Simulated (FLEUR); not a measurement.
## MnPt: largest sphere moment, antiferro q=(1/2,1/2,0) +- against volume factor, fitted and tested on a withheld row

System: MnPt, 1 Mn and 1 Pt in the cell, space group P4/mmm. From the study “How the volume moves the moments of MnPt”.

Method: PBE; all-electron FLAPW, Dirac cores, scalar-relativistic bands (FLEUR MaX-R8.1). Settings shared by all rows: kmax 3.6 1/bohr, hist occupations, smearing width 0.05 eV. The opposed order is one of several, taken for its small cell; another can lie lower, so the scan does not name the ground state. Atoms were not relaxed at any point.

The table, with one value held back:

| volume factor | largest sphere moment, antiferro q=(1/2,1/2,0) +- (μB) |
| --- | --- |
| 0.88 | 3.4482 |
| 0.91 | 3.5308 |
| 0.94 | ? |
| 0.97 | 3.6729 |
| 1 | 3.7353 |
| 1.03 | 3.7929 |
| 1.06 | 3.8463 |
| 1.09 | 3.8970 |
| 1.12 | 3.9455 |

What largest sphere moment, antiferro q=(1/2,1/2,0) +- should the row at volume factor = 0.94 hold? Fit a suitable law to the other rows.

**Law.** No simple law fixes this dependence; over a few percent of strain it is smooth while the state stays the same, so an empirical parabola in s = factor − 1 is fitted. In symbols, y = c0 + c1 s + c2 s², with largest sphere moment, antiferro q=(1/2,1/2,0) +- in μB.

**Fit.** Least squares on 8 rows gives c0 = 3.73483, c1 = 2.05341 and c2 = -2.6381.

| volume factor | s | computed | fit | computed − fit |
| --- | --- | --- | --- | --- |
| 0.88 | -0.12 | 3.4482 | 3.45043 | -0.00223 |
| 0.91 | -0.09 | 3.5308 | 3.52865 | 0.00215 |
| 0.97 | -0.03 | 3.6729 | 3.67085 | 0.00205 |
| 1 | 0 | 3.7353 | 3.73483 | 0.00047 |
| 1.03 | 0.03 | 3.7929 | 3.79406 | -0.00116 |
| 1.06 | 0.06 | 3.8463 | 3.84854 | -0.00224 |
| 1.09 | 0.09 | 3.8970 | 3.89827 | -0.00127 |
| 1.12 | 0.12 | 3.9455 | 3.94325 | 0.00225 |

At s = 0 the slope is 0.0205 μB for each percent of the factor.

**Prediction.** At volume factor = 0.94, s = -0.06, so the law predicts 3.60213 μB. The computed value is 3.6051 μB, 0.00297 above the prediction (0.1 % of it). The row lies between fitted rows, so this is an interpolation. The miss is 1.6 times the rms residual of the fit, 0.00184.

Wall times in the study that this comes from, which may hold more runs than are used here (FLEUR, SCF, MnPt), all on 8 MPI ranks of Arm Neoverse V1, shared host:

| level | atoms | k-mesh | runs | wall time |
| --- | --- | --- | --- | --- |
| PBE, LAPW, spin-polarised | 2 | 10×10×10 | 9 | 15 to 19 s each |
| PBE, LAPW, spin-polarised | 4 | 5×10×10 | 9 | 43 to 54 s each |
| PBE, LAPW | 2 | 10×10×10 | 9 | 8.5 to 10 s each |

[Hosts, paths, dates, database ids (printed as entryN), source tags and the programs' standing remarks are cut or masked in the printed files.]

[Where a cell is said to come from a database of computed structures, the database is the Materials Project.]
